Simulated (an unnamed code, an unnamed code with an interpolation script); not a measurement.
Planning a run of the unnamed code on Ge3N4 (I-43d). The input:

```yaml
crystal:
  lattice:
    - [-3.4326, 3.4326, 3.4326]
    - [3.4326, -3.4326, 3.4326]
    - [3.4326, 3.4326, -3.4326]
  atoms:
    - { symbol: Ge, position: [0.25, 0.125, 0.875] }
    - { symbol: Ge, position: [0.875, 0.25, 0.125] }
    - { symbol: Ge, position: [0.75, 0.375, 0.625] }
    - { symbol: Ge, position: [0.625, 0.75, 0.375] }
    - { symbol: Ge, position: [0.125, 0.875, 0.25] }
    - { symbol: Ge, position: [0.375, 0.625, 0.75] }
    - { symbol: "N", position: [0.5552, 0.5552, 0.5552] }
    - { symbol: "N", position: [0.4448, 0.5, 0.0] }
    - { symbol: "N", position: [0.5, 0.0, 0.9448] }
    - { symbol: "N", position: [0.0, 0.4448, 0.5] }
    - { symbol: "N", position: [0.9448, 0.5, 0.0] }
    - { symbol: "N", position: [0.0552, 0.0552, 0.0552] }
    - { symbol: "N", position: [0.0, 0.9448, 0.5] }
    - { symbol: "N", position: [0.5, 0.0, 0.4448] }
kpoints:
  mp_grid: { grid: [4, 4, 4] }
hamiltonian:
  xc: lda
scf:
  occupations: { method: fixed }
gw:
  n_empty_bands: 1198
  ecut_chi: 220.0
  qp_bands: [v24, c6]
  screening: { model: godby_needs }
```

```sh
dft run input.yaml --threads 16 --pin off --max-ram 64512MiB --backend cuda --events-out ev --progress --plain --runs-dir out --devices 1 --max-vram 78GiB
```

Estimate wall time and host memory on 1 × NVIDIA GB200 (shared by 2 runs) with 16 threads of Arm Neoverse V2, shared host.

It took 2.3 min; on shared hardware allow 68 s to 4.5 min. Peak host memory was 12 GiB. The sizes that set the cost: 3103 plane waves a state, 8 irreducible k points, 1260 bands summed, 1205 plane waves in the screening and 7 SCF cycles.

The screening grows as filled bands × empty bands × pairs of k points, times the square of the screening basis for the matrix.

[Paths, hosts, dates, memory and timing lines, banners, echoed tables and standing remarks are left out of the program output.]

[Logs are printed without paths, hosts, clocks, repeated set-up lines and the standing remarks that a program may print on its own settings, such as how far it seeks lower states.]

[Runs of the session that timed out or met a known fault of the program may be left out.]

[Hosts, paths, dates, database ids (printed as entryN), source tags and the programs' standing remarks are cut or masked in the printed files.]
